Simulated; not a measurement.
# The substitutional impurity Sb_Mg in MgF2 (P4_2/mnm) at charge +2

Aim: the structure, spin and electronic states of Sb_Mg in MgF2 (P4_2/mnm) with charge +2. The model is a cell of 72 host atoms with 1 Mg taken out and 1 Sb put in.

Calculated with an electronic-structure code; plane-wave PAW DFT, PBEsol; relaxation and single points of a defect supercell at fixed charge in a uniform background.

## 1. The structure

The cell holds 72 atoms: 23 Mg, 48 F and 1 Sb. Its edges and angles: a = 9.279 Å, b = 9.279 Å, c = 9.191 Å, α = 90.0°, β = 90.0°, γ = 90.0°. It derives from MgF2 (space group P4_2/mnm). Nearest the centre at fractional (0.500, 0.500, 0.667): Sb68 at 0.00 Å, F15 at 1.99 Å, F71 at 1.99 Å, F28 at 2.00 Å, F54 at 2.00 Å, F34 at 2.00 Å, F48 at 2.00 Å, Mg62 at 3.06 Å. The cell carries charge +2.

Coordinates:

```xyz
72
Lattice="9.2787 0.0000 0.0000 0.0000 9.2787 0.0000 0.0000 0.0000 9.1909" Properties=species:S:1:pos:R:3 pbc="T T T"
Mg    2.3197    2.3197    1.5318
Mg    0.0000    0.0000    0.0000
F     3.2315    3.2315    0.0000
F     3.7276    0.9118    1.5318
F     1.4079    1.4079    0.0000
F     0.9118    3.7276    1.5318
Mg    2.3197    2.3197    4.5955
Mg    0.0000    0.0000    3.0636
F     3.2315    3.2315    3.0636
F     3.7276    0.9118    4.5955
F     1.4079    1.4079    3.0636
F     0.9118    3.7276    4.5955
Mg    2.3197    2.3197    7.6591
Mg    0.0000    0.0000    6.1273
F     3.2315    3.2315    6.1273
F     3.7276    0.9118    7.6591
F     1.4079    1.4079    6.1273
F     0.9118    3.7276    7.6591
Mg    2.3197    6.9591    1.5318
Mg    0.0000    4.6394    0.0000
F     3.2315    7.8709    0.0000
F     3.7276    5.5512    1.5318
F     1.4079    6.0472    0.0000
F     0.9118    8.3669    1.5318
Mg    2.3197    6.9591    4.5955
Mg    0.0000    4.6394    3.0636
F     3.2315    7.8709    3.0636
F     3.7276    5.5512    4.5955
F     1.4079    6.0472    3.0636
F     0.9118    8.3669    4.5955
Mg    2.3197    6.9591    7.6591
Mg    0.0000    4.6394    6.1273
F     3.2315    7.8709    6.1273
F     3.7276    5.5512    7.6591
F     1.4079    6.0472    6.1273
F     0.9118    8.3669    7.6591
Mg    6.9591    2.3197    1.5318
Mg    4.6394    0.0000    0.0000
F     7.8709    3.2315    0.0000
F     8.3669    0.9118    1.5318
F     6.0472    1.4079    0.0000
F     5.5512    3.7276    1.5318
Mg    6.9591    2.3197    4.5955
Mg    4.6394    0.0000    3.0636
F     7.8709    3.2315    3.0636
F     8.3669    0.9118    4.5955
F     6.0472    1.4079    3.0636
F     5.5512    3.7276    4.5955
Mg    6.9591    2.3197    7.6591
Mg    4.6394    0.0000    6.1273
F     7.8709    3.2315    6.1273
F     8.3669    0.9118    7.6591
F     6.0472    1.4079    6.1273
F     5.5512    3.7276    7.6591
Mg    6.9591    6.9591    1.5318
Mg    4.6394    4.6394    0.0000
F     7.8709    7.8709    0.0000
F     8.3669    5.5512    1.5318
F     6.0472    6.0472    0.0000
F     5.5512    8.3669    1.5318
Mg    6.9591    6.9591    4.5955
Mg    4.6394    4.6394    3.0636
F     7.8709    7.8709    3.0636
F     8.3669    5.5512    4.5955
F     6.0472    6.0472    3.0636
F     5.5512    8.3669    4.5955
Mg    6.9591    6.9591    7.6591
Sb    4.6394    4.6394    6.1273
F     7.8709    7.8709    6.1273
F     8.3669    5.5512    7.6591
F     6.0472    6.0472    6.1273
F     5.5512    8.3669    7.6591
```

Screening for the image-charge correction: ε∞ = (2.03, 2.03, 2.06), ε0 = (5.73, 5.73, 4.84), from a response run on this crystal (DFPT, PBEsol) at that run's own cell.

The cell's shortest repeat is 9.2 Å.

The total moment is held at 1 μB.

## 2. Relaxation, PBEsol

Each atom starts 0.05 Å or so off its site in a random direction: a symmetric start keeps its symmetry, and would miss off-centre moves and Jahn–Teller distortions. Forces are taken at one point at (¼, ¼, ¼). The cell holds 2 electrons fewer than the neutral one, with a uniform background that keeps it neutral on the whole. The electron count is odd, so at least one spin is unpaired; this run locks the moment at 1 μB.

Input file qp2_M1.relax/input.yaml:

```yaml
crystal:
  lattice:
    - [4.63936861, 0.0, 0.0]
    - [0.0, 4.63936861, 0.0]
    - [0.0, 0.0, 3.06364118]
  atoms:
    - { symbol: Mg, position: [0.5, 0.5, 0.5] }
    - { symbol: Mg, position: [0.0, 0.0, 0.0] }
    - { symbol: F, position: [0.69653738, 0.69653738, 0.0] }
    - { symbol: F, position: [0.80346262, 0.19653738, 0.5] }
    - { symbol: F, position: [0.30346262, 0.30346262, 0.0] }
    - { symbol: F, position: [0.19653738, 0.80346262, 0.5] }
  supercell: [2, 2, 3]
  defects: [{ substitution: { at: 67, symbol: Sb } }]
total_charge: 2
basis:
  ecutwfc: 420
  xc_grid: 2
hamiltonian:
  xc: pbesol
  pseudopotentials: { kind: paw, paw: { folder: soft_1 }, xc_functional: pbe }
kpoints:
  mp_grid: { grid: [1, 1, 1], shift: [0.25, 0.25, 0.25] }
magnetization:
  spin_polarized: true
  initial_magnetization: 1
  spin_locking: { lock_magnetization: hard }
scf:
  occupations: { method: fixed }
  max_iter: 100
output:
  forces: true
  charged_corrections: { epsilon: [2.03, 2.03, 2.06], static_epsilon: [5.73, 5.73, 4.84] }
relax:
  f_tol: 0.02
  max_steps: 80
  random_displacement: { amplitude: 0.05, seed: 6551 }
checkpoint:
  write: "../qp2_M1.relax.run"
  compress: false
  write_wavefunctions: true
  write_every: 100000
```

The run is started by

```console
dft run input.yaml --threads 4 --pin off --max-ram 15073MiB --backend cpu --events-out ev --progress --plain --runs-dir out
```

Numbers of over 12 decimals in the logs are rounded to 6 here.

The program printed:

```text
[... repeated set-up lines and file paths are left out, and long positions are rounded to six places ...]
Engine: dft, aarch64-unknown-linux-gnu
Pseudopotentials: kind: paw
Pseudopotential: Mg, paw, valence charge 10, recommended cutoff 420 eV (normal), soft_1/Mg.paw
Pseudopotential: F, paw, valence charge 7, recommended cutoff 420 eV (normal), soft_1/F.paw
Pseudopotential: Sb, paw, valence charge 15, recommended cutoff 420 eV (normal), soft_1/Sb.paw
Functional definition: PBEsol
  exchange = pbesol_x
  correlation = pbesol_c
Crystal: 72 atoms, lattice volume = 791.292 Å³
Basis set: ecut = 420 eV, 15483 PW (Γ), exchange–correlation on 128×128×128 points (8 copies of the dense FFT grid, shifted against one another)
Bands: 362, of which v1, the nominal top of the filled ones, is band 290 counted from 1 (289 counted from 0)
Symmetry: 1 space group operations
k-points: 1
Non-local potential: Mg, projectors of the file, l = 0: 3, l = 1: 2, l = 2: 1
Non-local potential: F, projectors of the file, l = 0: 2, l = 1: 2, l = 2: 1
Non-local potential: Sb, projectors of the file, l = 0: 2, l = 1: 2, l = 2: 2, l = 3: 1
PAW form: soft (Blöchl's): semilocal exchange-correlation on the pseudo side does not see the compensation charge
PAW frozen core: Mg, regenerated for the run's functional, and the local potential with it (the file was generated under x = pbe(κ = 0.804, μ = 0.219515), c = pbe(β = 0.066725))
PAW frozen core: F, regenerated for the run's functional, and the local potential with it (the file was generated under x = pbe(κ = 0.804, μ = 0.219515), c = pbe(β = 0.066725))
PAW frozen core: Sb, regenerated for the run's functional, and the local potential with it (the file was generated under x = pbe(κ = 0.804, μ = 0.219515), c = pbe(β = 0.066725))
PAW one-centre angular grid: Mg, 110 points (default); XC on 64 Gauss nodes
PAW one-centre angular grid: F, 110 points (default); XC on 64 Gauss nodes
PAW one-centre angular grid: Sb, 590 points (default); XC on 64 Gauss nodes
Initial density: superposition of atomic densities (chi_scale 0.1, normalization cell, long waves kept (reshape's long-wave potential 0.19 eV rms))
Starting moments: Σ|m| = 1 μB on 72 of 72 sites
Initial wavefunctions: pseudopotential atomic-orbital guess
Functional: x = pbesol(κ = 0.804, μ = 0.123457), c = pbesol(β = 0.046)
SCF iter   1: F=—  HF=-88957.314572 eV  |F-HF|=—  |Δ(HF+E_count)|=         —  Δρ=6.00e-2 (↑5.68e-2 ↓6.00e-2)  dr2=7.63e1  dr2_m=2.09e-1  M=1.000 μB ∫|m|=1.091 μB  β_m=0.30  ethr=3.10e-3  ⟨swp⟩=5.0  Hψ=2256  notcnv=0  defer=132
preconditioner: auto → Resta (q_TF=auto, 2.590 Å⁻¹)  ε∞=3.0  [insulator: Δε(μ)=2.870 eV  Ē_g=18.294 eV  n_scr=250 (ndim 8)  ℏωp=25.9 eV  f_vac=0.004  ε∞_Penn≈3.0]
spin=Collinear: Resta preconditioning applied to the charge; magnetization (m = ρ↑ − ρ↓) channel mixes plain (no charge-response kernel on spin).
SCF iter   2: F=—  HF=-88939.914233 eV  |F-HF|=—  |Δ(HF+E_count)|=    1.74e1  Δρ=3.68e-2 (↑3.47e-2 ↓3.68e-2)  dr2=3.33e1  dr2_m=1.16e-1  M=1.000 μB ∫|m|=1.094 μB  β_m=0.53  ethr=3.10e-3  ⟨swp⟩=2.0  Hψ=1315  notcnv=0  defer=137
SCF iter   3: F=—  HF=-88929.718140 eV  |F-HF|=—  |Δ(HF+E_count)|=    1.02e1  Δρ=9.68e-3 (↑9.15e-3 ↓9.68e-3)  dr2=3.61e0  dr2_m=8.99e-3  M=1.000 μB ∫|m|=1.090 μB  β_m=0.62  ethr=3.10e-3  ⟨swp⟩=3.0  Hψ=1569  notcnv=0  defer=137
SCF iter   4: F=—  HF=-88928.746584 eV  |F-HF|=—  |Δ(HF+E_count)|=   9.72e-1  Δρ=2.72e-3 (↑2.72e-3 ↓2.69e-3)  dr2=2.35e-1  dr2_m=2.41e-4  M=1.000 μB ∫|m|=1.100 μB  β_m=0.71  ethr=6.24e-4  ⟨swp⟩=2.0  Hψ=1067  notcnv=0  defer=141
SCF iter   5: F=—  HF=-88928.738145 eV  |F-HF|=—  |Δ(HF+E_count)|=   8.44e-3  Δρ=9.80e-4 (↑9.80e-4 ↓9.80e-4)  dr2=2.27e-2  dr2_m=8.47e-5  M=1.000 μB ∫|m|=1.101 μB  β_m=0.77  ethr=4.07e-5  ⟨swp⟩=3.0  Hψ=1347  notcnv=0  defer=141
SCF iter   6: F=—  HF=-88928.747614 eV  |F-HF|=—  |Δ(HF+E_count)|=   9.47e-3  Δρ=6.48e-4 (↑5.90e-4 ↓6.48e-4)  dr2=6.97e-3  dr2_m=2.54e-5  M=1.000 μB ∫|m|=1.102 μB  β_m=0.72  ethr=3.92e-6  ⟨swp⟩=3.0  Hψ=1041  notcnv=0  defer=141
SCF iter   7: F=—  HF=-88928.750364 eV  |F-HF|=—  |Δ(HF+E_count)|=   2.75e-3  Δρ=1.06e-4 (↑9.97e-5 ↓1.06e-4)  dr2=2.17e-4  dr2_m=1.09e-6  M=1.000 μB ∫|m|=1.102 μB  β_m=0.78  ethr=1.20e-6  ⟨swp⟩=2.0  Hψ=977  notcnv=0  defer=141
SCF iter   8: F=—  HF=-88928.750553 eV  |F-HF|=—  |Δ(HF+E_count)|=   1.89e-4  Δρ=5.99e-5 (↑5.48e-5 ↓5.99e-5)  dr2=6.25e-5  dr2_m=2.87e-7  M=1.000 μB ∫|m|=1.102 μB  β_m=0.77  ethr=3.75e-8  ⟨swp⟩=2.0  Hψ=1138  notcnv=0  defer=141
SCF iter   9: F=-88928.750590 eV  HF=-88928.750593 eV  |F-HF|=2.72e-6  |Δ(HF+E_count)|=   3.99e-5  Δρ=1.79e-5 (↑1.66e-5 ↓1.79e-5)  dr2=5.24e-6  dr2_m=1.51e-8  M=1.000 μB ∫|m|=1.102 μB  ethr=1.73e-9  ⟨swp⟩=3.0  Hψ=2417  notcnv=0
SCF 1 converged in 9 iterations: F = -88928.750590 eV  dr2 = 5.24e-6
  greatest PAW one-centre occupation: 1.000 electrons in one spin orbital (limit 2), on the Mg atom at site 7 (counted from 0), in its partial waves of l = 0
relax step   1: F+E_penalty+E_count = -88928.75058990 eV  Δ(F+E_penalty+E_count) = +0.000e0 eV  max|allowed force component| = 2.618e0 eV/Å  Δτ_max = 0.0000 Å  (9 SCF iters, dr2 threshold 1.00e-5 eV, accepted)
[... the SCF cycles and remarks between the steps are left out from here to the last step ...]
relax step   2: F+E_penalty+E_count = -88930.49052380 eV  Δ(F+E_penalty+E_count) = -1.740e0 eV  max|allowed force component| = 1.368e0 eV/Å  Δτ_max = 0.0862 Å  (6 SCF iters, dr2 threshold 1.00e-4 eV, accepted)
relax step   3: F+E_penalty+E_count = -88931.42236531 eV  Δ(F+E_penalty+E_count) = -9.318e-1 eV  max|allowed force component| = 2.440e-1 eV/Å  Δτ_max = 0.0992 Å  (6 SCF iters, dr2 threshold 1.00e-4 eV, accepted)
relax step   4: F+E_penalty+E_count = -88931.46680733 eV  Δ(F+E_penalty+E_count) = -4.444e-2 eV  max|allowed force component| = 2.683e-2 eV/Å  Δτ_max = 0.0326 Å  (6 SCF iters, dr2 threshold 3.72e-6 eV, accepted)
SCF iter   1: F=—  HF=-88931.466777 eV  |F-HF|=—  |Δ(HF+E_count)|=         —  Δρ=6.05e-4 (↑4.84e-4 ↓6.05e-4)  dr2=4.18e-3  dr2_m=2.90e-4  M=1.000 μB ∫|m|=1.102 μB  β_m=0.30  ethr=5.50e-6  ⟨swp⟩=5.0  Hψ=1745  notcnv=0  defer=141
SCF iter   2: F=—  HF=-88931.466174 eV  |F-HF|=—  |Δ(HF+E_count)|=   6.03e-4  Δρ=4.16e-4 (↑3.24e-4 ↓4.16e-4)  dr2=1.75e-3  dr2_m=1.35e-4  M=1.000 μB ∫|m|=1.102 μB  β_m=0.57  ethr=7.22e-7  ⟨swp⟩=2.0  Hψ=1173  notcnv=0  defer=141
SCF iter   3: F=—  HF=-88931.465924 eV  |F-HF|=—  |Δ(HF+E_count)|=   2.50e-4  Δρ=6.25e-5 (↑5.26e-5 ↓6.25e-5)  dr2=4.58e-5  dr2_m=2.59e-6  M=1.000 μB ∫|m|=1.102 μB  β_m=0.75  ethr=3.03e-7  ⟨swp⟩=2.5  Hψ=1126  notcnv=0  defer=141
SCF iter   4: F=—  HF=-88931.467785 eV  |F-HF|=—  |Δ(HF+E_count)|=   1.86e-3  Δρ=3.11e-5 (↑2.67e-5 ↓3.11e-5)  dr2=1.43e-5  dr2_m=1.05e-7  M=1.000 μB ∫|m|=1.102 μB  β_m=0.63  ethr=7.91e-9  ⟨swp⟩=2.0  Hψ=1118  notcnv=0  defer=136
SCF iter   5: F=—  HF=-88931.467781 eV  |F-HF|=—  |Δ(HF+E_count)|=   3.34e-6  Δρ=5.38e-6 (↑5.38e-6 ↓4.64e-6)  dr2=4.06e-7  dr2_m=2.37e-8  M=1.000 μB ∫|m|=1.102 μB  β_m=0.77  ethr=2.47e-9  ⟨swp⟩=2.0  Hψ=973  notcnv=0  defer=136
iter 6 did not close the SCF: its close was put off for a magnetic moment that had not settled (scf_convergence_deferred on its scf_iter line)
SCF iter   6: F=-88931.467781 eV  HF=-88931.467781 eV  |F-HF|=2.56e-8  |Δ(HF+E_count)|=   1.78e-7  Δρ=2.26e-6 (↑2.02e-6 ↓2.26e-6)  dr2=8.96e-8  dr2_m=1.65e-9  M=1.000 μB ∫|m|=1.102 μB  β_m=0.81  ethr=1.73e-11  ⟨swp⟩=4.0  Hψ=2168  notcnv=0
SCF iter   7: F=-88931.467781 eV  HF=-88931.467781 eV  |F-HF|=2.06e-8  |Δ(HF+E_count)|=   1.61e-8  Δρ=1.33e-6 (↑1.30e-6 ↓1.33e-6)  dr2=3.19e-8  dr2_m=8.10e-11  M=1.000 μB ∫|m|=1.102 μB  ethr=1.55e-11  ⟨swp⟩=2.0  Hψ=2046  notcnv=0
SCF 5 converged in 7 iterations: F = -88931.467781 eV  dr2 = 3.19e-8
relax step   5: F+E_penalty+E_count = -88931.46778145 eV  Δ(F+E_penalty+E_count) = -9.741e-4 eV  max|allowed force component| = 4.271e-3 eV/Å  Δτ_max = 0.0105 Å  (7 SCF iters, accepted)
NSCF: frozen V_eff on 1 k-points
the band table was solved once a step of the walk had ended and its energy, with any forces and stress, was formed, with the checks that follow a solve (3025 applications of the Hamiltonian). They found nothing against the state; [...]
SCF converged after 7 iterations
Stability checked in part: among states of this total moment the steps that led to this state did not find it unstable. No probe was made; neither looks for a lower state of another moment (fixed_total_moment; see scf.lower_state_search)
Magnetization: 1.0000 μB (290.0000 up, 289.0000 down)
Absolute magnetization: 1.0549 μB (∫|ρ↑−ρ↓|, with the PAW one-centre terms)
Spin contamination: 0.0005 ħ² per cell (⟨S²⟩ above its minimum at these occupations)
Per-site moments (μB) at R_I (Å): [(1.5347302717227445e-5, 0.818657), (3.7955099766511995e-6, 0.812677), (0.00061996, 0.815514), [... 69 left out ...]
Free energy (F): -88931.467781 eV
Harris-Foulkes:  -88931.467781 eV  (|F-HF|=2.06e-8)
Internal energy: -88931.467781 eV  (E = F + TS)
E sigma→0 (E₀):  -88931.467781 eV
Fermi energy:    4.134899 (↑ 4.134899, ↓ 2.557434) eV
--- Per-component energies (eV) ---
  E_band       = -9650.358944
  E_kinetic    = 11320.139589
  E_local      = -65967.119507  (includes V_loc(G=0)·N_el)
  E_nonlocal   = 9079.979397
  E_hartree    = 23168.399021
  E_xc         = -4363.433430
  E_vxc        = -5599.691853  (∫ρ·V_xc dr)
  E_paw        = -20648.413200  (= ΣΔE_a)
  E_vpaw       = -4820.495240  (= ΣTr[D̂ρ^β])
  E_aug_tail   = 0.030271  (compensation charges beyond the density's cutoff)
  E_ewald      = -41524.772859
  E_core_change = 3.722936  (= ΣΔE_core)
  E_smearing   = -0.000000  (= −TS)
  E_closure    = -0.000000  (closes the sum)
  E_deformation_potential = 26.196905  (in the stress; not in F)
  Σ components = -88931.467781   (vs F -88931.467781, Δ=0.00e0)
--- Forces (eV/Å), atoms counted from 1 ---
  atom   1  Mg     0.00043726     0.00034568    -0.00027845
  atom   2  Mg    -0.00016350    -0.00005224    -0.00035854
  [... 12 atoms left out ...]
  atom  15  F      0.00427140     0.00341552    -0.00008250
  [... 12 atoms left out ...]
  atom  28  F     -0.00043148     0.00014868     0.00128222
  [... 5 atoms left out ...]
  atom  34  F     -0.00051401     0.00074583    -0.00043980
  atom  35  F      0.00003227    -0.00059191     0.00014434
  [... 12 atoms left out ...]
  atom  48  F     -0.00071900    -0.00001238     0.00041850
  [... 5 atoms left out ...]
  atom  54  F     -0.00032263     0.00081198    -0.00056428
  [... 1 atom left out ...]
  atom  56  Mg     0.00016602    -0.00044319     0.00112231
  [... 5 atoms left out ...]
  atom  62  Mg     0.00041082    -0.00003922    -0.00104986
  [... 5 atoms left out ...]
  atom  68  Sb    -0.00122287     0.00100057     0.00011117
  [... 2 atoms left out ...]
  atom  71  F     -0.00313485    -0.00386348     0.00040931
  [... 1 atom left out ...]
  max |Σ_I F_I| component: 2.22e-5 eV/Å
--- Charged-cell corrections in eV (Makov–Payne, q = +2.000 e, ε = [5.730, 5.730, 4.840]) ---
  F (periodic)     = -88931.467781  (uncorrected; the corrections below are reported, never added to it)
  E_corr1          = +1.627891  (monopole, q²α_M/2ε̄L, of the cell on which ε is isotropic)
  F Makov-Payne    = -88929.839891  (F + E_corr1; no measured alignment; for a localised charge, not one spread in a band: unchecked)
  no potential alignment in this run, which stands beside a crystal: run the host's input off dft write-host-input, and read the two finished runs by dft place-levels (neither reads a slab, a wire or a sheet, whose cell leaves a vacuum)
--- Band table (eV) ---
  k-point 0 ↑: bands = ["-68.3225", "-68.3195", "-67.9004", "-67.9002", [... 354 left out ...] "18.0734", "18.0915", "18.1708", "18.1885"]
  k-point 0 ↓: bands = ["-68.3224", "-68.3194", "-67.9002", "-67.9000", [... 354 left out ...] "18.0773", "18.1005", "18.1780", "18.1989"]
--- Relaxed structure (5 steps of the walk, 5 accepted, 0 SCFs on fresh bases) ---
  F+E_penalty+E_count = -88931.46778145 eV   max|allowed force component| = 4.271e-3 eV/Å
  atoms:
    - { symbol: Mg, position: [0.252042, 0.251058, 0.166775] }
    - { symbol: Mg, position: [0.000378, -0.000351, 0.003933] }
    [... 12 atoms left out ...]
    - { symbol: F, position: [0.346307, 0.344522, 0.666757] }
    [... 12 atoms left out ...]
    - { symbol: F, position: [0.400488, 0.599532, 0.492491] }
    [... 5 atoms left out ...]
    - { symbol: F, position: [0.400505, 0.599535, 0.841021] }
    - { symbol: F, position: [0.160032, 0.647177, 0.666756] }
    [... 12 atoms left out ...]
    - { symbol: F, position: [0.598818, 0.401237, 0.497079] }
    [... 5 atoms left out ...]
    - { symbol: F, position: [0.598806, 0.401225, 0.836437] }
    [... 1 atom left out ...]
    - { symbol: Mg, position: [0.500790, 0.499245, 0.012390] }
    [... 5 atoms left out ...]
    - { symbol: Mg, position: [0.500782, 0.499239, 0.321131] }
    [... 5 atoms left out ...]
    - { symbol: Sb, position: [0.498081, 0.501943, 0.666756] }
    [... 2 atoms left out ...]
    - { symbol: F, position: [0.655489, 0.653715, 0.666777] }
    [... 1 atom left out ...]
```

Wall time 2.6 min (4 threads of Arm Neoverse V1, shared host); peak memory 3.2 GiB; 10 min of CPU time.

Step by step:

| step | energy less that of the first step (eV) | largest force component (eV/Å) |
| --- | --- | --- |
| 1 | 0.0000 | 2.6181 |
| 2 | -1.7399 | 1.3679 |
| 3 | -2.6718 | 0.2440 |
| 4 | -2.7162 | 0.0268 |
| 5 | -2.7172 | 0.0043 |

The atoms that moved most (Å, from the sites as typed, ahead of the random displacement, the mean shift of all atoms taken out):

| atom | dx | dy | dz | length |
| --- | --- | --- | --- | --- |
| Mg67 | 0.093 | 0.089 | 0.067 | 0.145 |
| Mg7 | -0.089 | -0.093 | -0.066 | 0.145 |
| Mg61 | 0.093 | 0.089 | -0.066 | 0.145 |
| Mg13 | -0.089 | -0.093 | 0.067 | 0.145 |
| Mg25 | -0.085 | 0.085 | -0.017 | 0.121 |
| Mg31 | -0.085 | 0.084 | 0.017 | 0.121 |
| Mg49 | 0.080 | -0.080 | 0.012 | 0.114 |
| Mg43 | 0.080 | -0.080 | -0.012 | 0.113 |

The largest force component ends at 0.0043 eV/Å, within the tolerance of 0.02 eV/Å. The energy fell by 2.72 eV, counted from the randomly displaced start.

Neighbours of Sb68 at the end:

| atom | distance (Å) |
| --- | --- |
| F71 | 2.029 |
| F15 | 2.029 |
| F48 | 2.044 |
| F54 | 2.044 |
| F34 | 2.051 |
| F28 | 2.051 |
| Mg62 | 3.177 |
| Mg56 | 3.177 |

(Part 1 of 2 ends here.)

[Logs are printed without paths, hosts, clocks, repeated set-up lines and the standing remarks that a program may print on its own settings, such as how far it seeks lower states.]

[Hosts, paths, dates, database ids (printed as entryN), source tags and the programs' standing remarks are cut or masked in the printed files.]

[A defect's name tells the site on which it was built; relaxed atoms can leave that site.]

[For some hosts the program warned that the k-mesh of the response run may be too coarse for force constants and the static dielectric constant; such warnings are not shown here.]
